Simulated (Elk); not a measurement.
## MnGa4: spin-resolved bands and density of states

Aim: the bands and densities of states of MnGa4 in the lowest state of several starts.

Main program and level: Elk 11.2.3 (patched build); PBE; all-electron APW+lo, Dirac cores, scalar-relativistic bands.

### 1. Set-up

The structure is cubic, space group Im-3m (No. 229). Conventional cell: a = 5.544 Å, b = 5.544 Å, c = 5.544 Å, α = 90.00°, β = 90.00°, γ = 90.00°. Mn has 8 Ga at 2.40 Å nearest. Ga has 2 Mn at 2.40 Å nearest. Farther neighbours are not listed.

Coordinates:

```cif
data_structure
_symmetry_space_group_name_H-M 'Im-3m'
_symmetry_Int_Tables_number 229
_cell_length_a 5.5437
_cell_length_b 5.5437
_cell_length_c 5.5437
_cell_angle_alpha 90.000
_cell_angle_beta 90.000
_cell_angle_gamma 90.000
_cell_volume 170.38
loop_
_atom_site_label
_atom_site_type_symbol
_atom_site_symmetry_multiplicity
_atom_site_Wyckoff_symbol
_atom_site_fract_x
_atom_site_fract_y
_atom_site_fract_z
_atom_site_occupancy
Mn1 Mn 2 a 0.00000 0.00000 0.00000 1
Ga1 Ga 8 c 0.25000 0.25000 0.75000 1
```

The cell comes from a database of computed structures and need not be the stable phase.

### 2. Ground-state run

Bands and densities of states are read from a converged potential, so the magnetic state comes first.

This is the lowest of the starts that converged (ferro +).

Moments are seeded by fields in the spheres (the last three columns under atoms), set against the wanted direction and reduced each loop.

The input, elk.in:

```
tasks
  0

xctype
  20

rgkmax
  7.0

nempty
  12

swidth
  0.001837

reducebf
  0.5

epsengy
  1e-05

maxscl
  100

lmaxi
  3

spinpol
  .true.

sppath
  './'

avec
  -5.23806455170 5.23806455170 5.23806455170
  5.23806455170 -5.23806455170 5.23806455170
  5.23806455170 5.23806455170 -5.23806455170

atoms
  2
  'Mn.in'
  1
  0.0000000000 0.0000000000 0.0000000000   0.000000 0.000000 -0.175000
  'Ga.in'
  4
  0.0000000000 0.0000000000 0.5000000000   0.000000 0.000000 0.000000
  0.0000000000 0.5000000000 0.0000000000   0.000000 0.000000 0.000000
  0.5000000000 0.0000000000 0.0000000000   0.000000 0.000000 0.000000
  0.5000000000 0.5000000000 0.5000000000   0.000000 0.000000 0.000000

ngridk
  8 8 8
```

On the command line:

```sh
$ OMP_NUM_THREADS=2 elk
```

Numbers of over 12 decimals in the logs are rounded to 6 here.

The log of the run:

```text
Warning(gndstate): core states of species 2 leak from the muffin-tin :   0.1707717737E-02

--- INFO.OUT ---
┌─────────────────────────┐
│ Elk code version 11.2.3 │
└─────────────────────────┘

All units are atomic (Hartree, Bohr, etc.)

┌─────────────────────────────────────────────────┐
│ Ground-state run starting from atomic densities │
└─────────────────────────────────────────────────┘

Lattice vectors :
  -5.238064552       5.238064552       5.238064552
   5.238064552      -5.238064552       5.238064552
   5.238064552       5.238064552      -5.238064552

Species : 1 (Mn)
 parameters loaded from : Mn.in
 name : manganese
 nuclear charge    :   -25.00000000
 electronic charge :    25.00000000
 atomic mass :    100145.9370
 muffin-tin radius :    2.243148484
 number of radial points in muffin-tin :    993
 inner part over the whole radius :   0.9996597276E-02
 number on inner part of muffin-tin    :    699
 approximate nuclear radius :   0.7074591925E-04
 number of mesh points to nuclear radius :    331
 atomic positions (lattice), magnetic fields (Cartesian) :
  1 :   0.00000000  0.00000000  0.00000000    0.00000000  0.00000000 -0.17500000

Species : 2 (Ga)
 parameters loaded from : Ga.in
 name : gallium
 nuclear charge    :   -31.00000000
 electronic charge :    31.00000000
 atomic mass :    127097.2539
 muffin-tin radius :    2.243148484
 number of radial points in muffin-tin :    993
 inner part over the whole radius :   0.9993306840E-02
 number on inner part of muffin-tin    :    701
 approximate nuclear radius :   0.7562051033E-04
 number of mesh points to nuclear radius :    340
 atomic positions (lattice), magnetic fields (Cartesian) :
  1 :   0.00000000  0.00000000  0.50000000    0.00000000  0.00000000  0.00000000
  2 :   0.00000000  0.50000000  0.00000000    0.00000000  0.00000000  0.00000000
  3 :   0.50000000  0.00000000  0.00000000    0.00000000  0.00000000  0.00000000
  4 :   0.50000000  0.50000000  0.50000000    0.00000000  0.00000000  0.00000000

Total number of atoms per unit cell :    5
Total muffin-tin volume :    236.3919488
 ratio of muffin-tin to unit cell volume :   0.4112066706

Spin treatment :
 spin-polarised
 global magnetic field (Cartesian) :    0.000000000       0.000000000       0.000000000
 collinear magnetisation in z-direction

Number of Bravais lattice symmetries :   48
Number of crystal symmetries         :   48
Crystal has inversion symmetry
Real symmetric eigensolver will be used

k-point grid :      8     8     8
k-point offset :    0.000000000       0.000000000       0.000000000
k-point set is reduced with full crystal symmetry group
Total number of k-points :       29

Muffin-tin radius times maximum |G+k| :    7.000000000
 using average radius
Maximum |G+k| for APW functions       :    3.120613749
Maximum (1/2)|G+k|²                   :    4.869115084
Maximum |G| for potential and density :    12.00000000
Constant for pseudocharge density :    7
 order of it for each species :   14  14
 order of it for pair densities of each species (exact exchange by exxq0 0: 14) :   10  10
Radial integration step length :    1

G-vector grid sizes :     35    35    35
Number of G-vectors :    16757

Maximum angular momentum used for
 APW functions            :    8
 outer part of muffin-tin :    6
 inner part of muffin-tin :    3

Number of empty states         :     60
Total number of valence states :    188
Total number of core states    :     82

Third-order local-orbitals added for an l without core states : T
Total number of local-orbitals :     99

Exchange-correlation functional :     20     0     0
 Perdew-Burke-Ernzerhof, Phys. Rev. Lett. 77, 3865 (1996)
 gradient requirement :    1
 generalised gradient approximation (GGA)

Smearing type :    3
 Fermi-Dirac
Smearing width :   0.1837000000E-02
Effective electronic temperature (K) :    580.0787206

Mixing type :    3
 Broyden mixing, J. Phys. A: Math. Gen. 17, L317 (1984)

Kohn-Sham potential initialised from atomic data

┌──────────────────────────────┐
│ Self-consistent loop started │
└──────────────────────────────┘

┌─────────────────┐
│ Loop number : 1 │
└─────────────────┘

Energies :
 Fermi                       :     0.129493
 sum of occupied eigenvalues :     -5144.0942464727
 electron kinetic            :      9108.7079010674
 core electron kinetic       :      8447.3691188832
 Coulomb                     :     -17687.436970047
 Coulomb potential           :     -13761.931768283
 nuclear-nuclear             :     -1268.2960072395
 electron-nuclear            :     -19111.229352885
 Hartree                     :      2692.0883900776
 Madelung                    :     -10806.471085906
 xc potential                :     -490.81240485561
 xc effective B-field        :    -0.26741993142741E-01
 external B-field            :      0.000000
 exchange                    :     -348.94402452951
 correlation                 :     -7.206897
 electron entropic           :    -0.52672262584623E-03
 total energy                :     -8934.8805177180
 (external B-field energy excluded from total)

Density of states at Fermi energy :    47.25804130
 (states/Hartree/unit cell)

Estimated indirect band gap :   0.5994215796E-03
 from k-point 2 to k-point 18
Estimated direct band gap   :   0.8027582814E-02
 at k-point 20

Charges :
 core                        :    82.00000000
 valence                     :    67.00000000
 interstitial                :    6.675076200
 muffin-tins (core leakage)
  species : 1 (Mn)
   atom 1                    :    25.85157510     ( -0.2207845302E-06)
  species : 2 (Ga)
   atom 1                    :    29.11833717     (  0.1790612754E-02)
   atom 2                    :    29.11833717     (  0.1790612754E-02)
   atom 3                    :    29.11833717     (  0.1790612754E-02)
   atom 4                    :    29.11833717     (  0.1790612754E-02)
 total in muffin-tins        :    142.3249238
 total calculated charge     :    148.9924079
 total charge                :    149.0000000
 error                       :   0.7592131924E-02

Moments :
 interstitial                :  -0.2887828342E-01
 muffin-tins
  species : 1 (Mn)
   atom 1                    :    1.106276668
  species : 2 (Ga)
   atom 1                    :  -0.2007513211E-01
   atom 2                    :  -0.2007513211E-01
   atom 3                    :  -0.2007513211E-01
   atom 4                    :  -0.2007513211E-01
 total in muffin-tins        :    1.025976139
 total moment                :   0.9970978558

[... earlier loops left out ...]

┌──────────────────┐
│ Loop number : 22 │
└──────────────────┘

Energies :
 Fermi                       :     0.249547
 sum of occupied eigenvalues :     -5133.5236136421
 electron kinetic            :      9103.9261242345
 core electron kinetic       :      8447.1010610169
 Coulomb                     :     -17683.911871983
 Coulomb potential           :     -13775.738197071
 nuclear-nuclear             :     -1268.2960072395
 electron-nuclear            :     -19089.680288169
 Hartree                     :      2674.0644234250
 Madelung                    :     -10796.042773448
 xc potential                :     -461.69924983992
 xc effective B-field        :    -0.12291023625196E-01
 external B-field            :      0.000000
 exchange                    :     -347.96028167745
 correlation                 :     -7.201280
 electron entropic           :    -0.57261939097630E-03
 total energy                :     -8935.1478822757
 (external B-field energy excluded from total)

Density of states at Fermi energy :    49.81208758
 (states/Hartree/unit cell)

Estimated indirect band gap :   0.1104618966E-02
 from k-point 26 to k-point 3
Estimated direct band gap   :   0.3964946134E-02
 at k-point 3

Charges :
 core                        :    82.00000000
 valence                     :    67.00000000
 interstitial                :    7.624643567
 muffin-tins (core leakage)
  species : 1 (Mn)
   atom 1                    :    23.81375850     ( -0.2207844076E-06)
  species : 2 (Ga)
   atom 1                    :    29.39039948     (  0.1707717737E-02)
   atom 2                    :    29.39039948     (  0.1707717737E-02)
   atom 3                    :    29.39039948     (  0.1707717737E-02)
   atom 4                    :    29.39039948     (  0.1707717737E-02)
 total in muffin-tins        :    141.3753564
 total calculated charge     :    148.9928246
 total charge                :    149.0000000
 error                       :   0.7175446794E-02

Moments :
 interstitial                :   0.1962898045E-01
 muffin-tins
  species : 1 (Mn)
   atom 1                    :   0.6904789845
  species : 2 (Ga)
   atom 1                    :  -0.1040661984E-01
   atom 2                    :  -0.1040661984E-01
   atom 3                    :  -0.1040661984E-01
   atom 4                    :  -0.1040661984E-01
 total in muffin-tins        :   0.6488525051
 total moment                :   0.6684814856

┌──────────────────────────────┐
│ Self-consistent loop stopped │
└──────────────────────────────┘

Warning : core states of species 2 leak from the muffin-tin :   0.1707717737E-02

Wrote STATE.OUT
```

It took 22 min on 2 threads of Intel Xeon Platinum 8375C at 2.90GHz (Ice Lake), shared host; peak memory 0.28 GiB; 42 min of CPU time.

Spin moment in the muffin-tin sphere by atom:

```tsv
atom	spin moment in the muffin-tin sphere (μB)
Mn1	0.690
Ga2	-0.010
Ga3	-0.010
Ga4	-0.010
Ga5	-0.010
```

Numbers from this step:

| Item | Value |
| --- | --- |
| density of states at the Fermi level | 1.831 states/eV/cell |
| moment between the spheres | 0.01963 μB |
| magnetization | 0.6685 μB |
| final state | ferromagnetic |

### 3. Levels along a path and on the mesh

The potential is kept. Point names follow a standard table for this cell's lattice and can differ from other conventions. The density of states is interpolated from the levels on the mesh (so its value at the Fermi level can differ from the smeared one of the ground-state run), and the bands are solved anew along a path of special points.

Edit elk.in of step 2 so:

```diff
@@ -1,3 +1,7 @@
 tasks
-  0
+  10
+  20
+  15
+  33
+  73
 
@@ -42,3 +46,3 @@
   1
-  0.0000000000 0.0000000000 0.0000000000   0.000000 0.000000 -0.175000
+  0.0000000000 0.0000000000 0.0000000000   0.000000 0.000000 -0.000175
   'Ga.in'
@@ -52 +56,22 @@
   8 8 8
+
+wplot
+  300 60 1
+  -0.35000 0.25000
+
+plot1d
+  7 84
+  0.00000000 0.00000000 0.00000000
+  0.50000000 -0.50000000 0.50000000
+  0.00000000 0.00000000 0.50000000
+  0.00000000 0.00000000 0.00000000
+  0.25000000 0.25000000 0.25000000
+  0.50000000 -0.50000000 0.50000000
+  0.25000000 0.25000000 0.25000000
+
+plot3d
+  0 0 0
+  1 0 0
+  0 1 0
+  0 0 1
+  25 25 25
```

On the command line:

```sh
$ OMP_NUM_THREADS=2 elk
```

The log of the run:

```text
┌─────────────────────────────────┐
│ Elk code version 11.2.3 started │
└─────────────────────────────────┘

Info(readinput): the functional depends on the density's gradient
 muffin-tin radial points multiplied by    2.00000
 (not where nrmtscf is given)

┌───────────────────┐
│ Current task : 10 │
└───────────────────┘
Info(checkmt): changed muffin-tin radius of species 1 (Mn) from   2.4000 to   2.2431
Info(checkmt): changed muffin-tin radius of species 2 (Ga) from   2.4000 to   2.2431

Info(writedos):
 Total density of states written to TDOS.OUT

 Partial density of states written to PDOS_Sss_Aaaaa.OUT
 for all species and atoms

 Spin-quantisation axis :    0.000000000       0.000000000       1.000000000

 Eigenvalues of a random matrix symmetrised with the site
 symmetries in the Yₗₘ basis written to ELMIREP.OUT for all
 species and atoms. Degenerate eigenvalues correspond to
 irreducible representations of each site symmetry group

 Interstitial density of states written to IDOS.OUT

 Fermi energy is at zero in plots

 DOS units are states/Hartree/unit cell

┌───────────────────┐
│ Current task : 20 │
└───────────────────┘

Info(bandstr):
 Band structure plot written to BAND.OUT

 Fermi energy is at zero in plot

 Vertex location lines written to BANDLINES.OUT

┌───────────────────┐
│ Current task : 15 │
└───────────────────┘

Info(writelsj):
 muffin-tin L, S and J expectation values written to LSJ.OUT

┌───────────────────┐
│ Current task : 33 │
└───────────────────┘

Info(rhoplot): 3D density plot written to RHO3D.OUT

┌───────────────────┐
│ Current task : 73 │
└───────────────────┘

Info(vecplot):
 3D magnetisation density written to MAG3D.OUT

┌──────────────────┐
│ Elk code stopped │
└──────────────────┘
```

Elapsed: 7.2 min, on 2 threads; peak memory 0.41 GiB; 13 min of CPU time.

The electronic bands at the labelled points (eV, zero at the Fermi level; # counts the bands kept):

```tsv
point	up #10	up #11	up #12	up #13	down #9	down #10	down #11	down #12
Γ	-1.11	-1.11	-1.11	1.39	-1.08	-1.07	-0.71	-0.71
halfway	-0.36	0.96	0.96	1.38	-1.15	0.42	1.12	1.12
H	-0.26	-0.26	2.44	3.62	-2.17	0.58	0.58	2.42
halfway	-0.17	0.08	0.97	1.63	-1.97	0.57	0.78	1.24
N	0.31	0.43	1.10	2.56	-1.22	0.81	0.88	1.13
halfway	-0.24	-0.09	0.01	2.12	-1.34	0.08	0.25	0.45
Γ	-1.11	-1.11	-1.11	1.39	-1.08	-1.07	-0.71	-0.71
halfway	-0.09	0.57	0.57	2.19	-1.28	-0.06	0.91	0.91
P	2.81	2.81	2.81	3.13	-1.11	2.83	2.83	2.83
halfway	0.09	0.09	0.56	2.99	-1.91	0.73	0.73	0.89
H	-0.26	-0.26	2.44	3.62	-2.17	0.58	0.58	2.42
0.47 of the way	0.03	0.03	0.61	3.03	-1.94	0.70	0.70	0.93
P	2.81	2.81	2.81	3.13	-1.11	2.83	2.83	2.83
```

The density of states has structure finer than the step of the table below, so its rows give means over 0.5 eV, whole bins alone (the curve runs from -9.52 to 6.75 eV). Peaks (eV: height): up -2.01: 6.79, 0.54: 2.48, 2.29: 1.44, 6.42: 1.53; down -1.80: 5.55, -1.20: 2.73, 0.60: 3.06, 0.87: 3.10; Mn1 d up -2.01: 3.50, 0.49: 1.18; Mn1 d down -1.80: 2.53, -1.20: 1.54, 0.60: 1.69, 0.87: 1.70; Ga2 p up -2.01: 0.277, 0.54: 0.0928, 3.21: 0.077, 6.48: 0.084.

Table of density of states by energy, zero at the Fermi level; means over each step; values in states/eV/cell:

```tsv
energy (eV)	up	down	Mn1 d up	Mn1 d down	Ga2 p up	Ga2 p down
-9.0	0.538	0.535	0.00229	0.00203	0.00654	0.00646
-8.5	0.420	0.428	0.00235	0.00220	0.00620	0.00631
-8.0	0.373	0.365	0.00259	0.00223	0.00571	0.00555
-7.5	0.694	0.690	0.00828	0.00720	0.0116	0.0115
-7.0	0.785	0.780	0.0168	0.0144	0.0121	0.0121
-6.5	0.830	0.821	0.0313	0.0266	0.0127	0.0127
-6.0	0.811	0.797	0.0522	0.0437	0.0147	0.0146
-5.5	0.659	0.666	0.0619	0.0535	0.0128	0.0131
-5.0	0.568	0.549	0.0637	0.0530	0.0149	0.0142
-4.5	0.916	0.798	0.127	0.0909	0.0325	0.0277
-4.0	0.733	0.836	0.138	0.129	0.0285	0.0331
-3.5	0.690	0.539	0.139	0.0699	0.0383	0.0329
-3.0	1.21	0.944	0.361	0.191	0.0600	0.0541
-2.5	2.03	1.33	0.901	0.381	0.0892	0.0716
-2.0	5.13	3.61	2.69	1.55	0.197	0.186
-1.5	0.705	2.43	0.422	1.19	0.0162	0.0926
-1.0	0.0329	0.974	0.00644	0.554	0.00260	0.0232
-0.5	0.563	0.128	0.246	0.0337	0.0275	0.00877
0.0	1.66	0.473	0.818	0.184	0.0653	0.0253
0.5	2.03	2.03	0.901	1.07	0.0816	0.0732
1.0	1.21	2.34	0.426	1.18	0.0556	0.0784
1.5	0.932	0.875	0.284	0.341	0.0427	0.0351
2.0	1.26	1.39	0.300	0.436	0.0634	0.0599
2.5	1.14	1.35	0.225	0.328	0.0602	0.0645
3.0	0.977	0.956	0.161	0.197	0.0607	0.0553
3.5	0.784	0.924	0.117	0.162	0.0541	0.0620
4.0	0.947	0.760	0.116	0.116	0.0612	0.0481
4.5	1.16	1.28	0.105	0.151	0.0720	0.0789
5.0	1.21	1.20	0.0916	0.108	0.0688	0.0690
5.5	1.07	1.14	0.0747	0.0959	0.0611	0.0638
6.0	0.995	0.969	0.0590	0.0694	0.0562	0.0560
```

### 4. Results

| Quantity | Value |
| --- | --- |
| state | ferromagnetic |
| largest moment | 0.690 μB |

**Reading.** Right at the Fermi level (the table gives means over its steps) the density of states is 1.5 states/eV a cell for spin up and 0.44 for spin down. Within the window shown, the centres of the Mn1 d states of the two spins lie 0.60 eV apart, a rough measure of the splitting of the spins. The state is the lowest of the starts that converged; no opposed start was among them. These are Kohn–Sham levels without spin–orbit coupling.

[Logs and program files are shortened in this print: banners, set-up blocks, solver, clock and traceback lines can be left out without a mark of their own.]

[Logs are printed without paths, hosts, clocks, repeated set-up lines and the standing remarks that a program may print on its own settings, such as how far it seeks lower states.]

[Hosts, paths, dates, database ids (printed as entryN), source tags and the programs' standing remarks are cut or masked in the printed files.]

[Where a cell is said to come from a database of computed structures, the database is the Materials Project.]
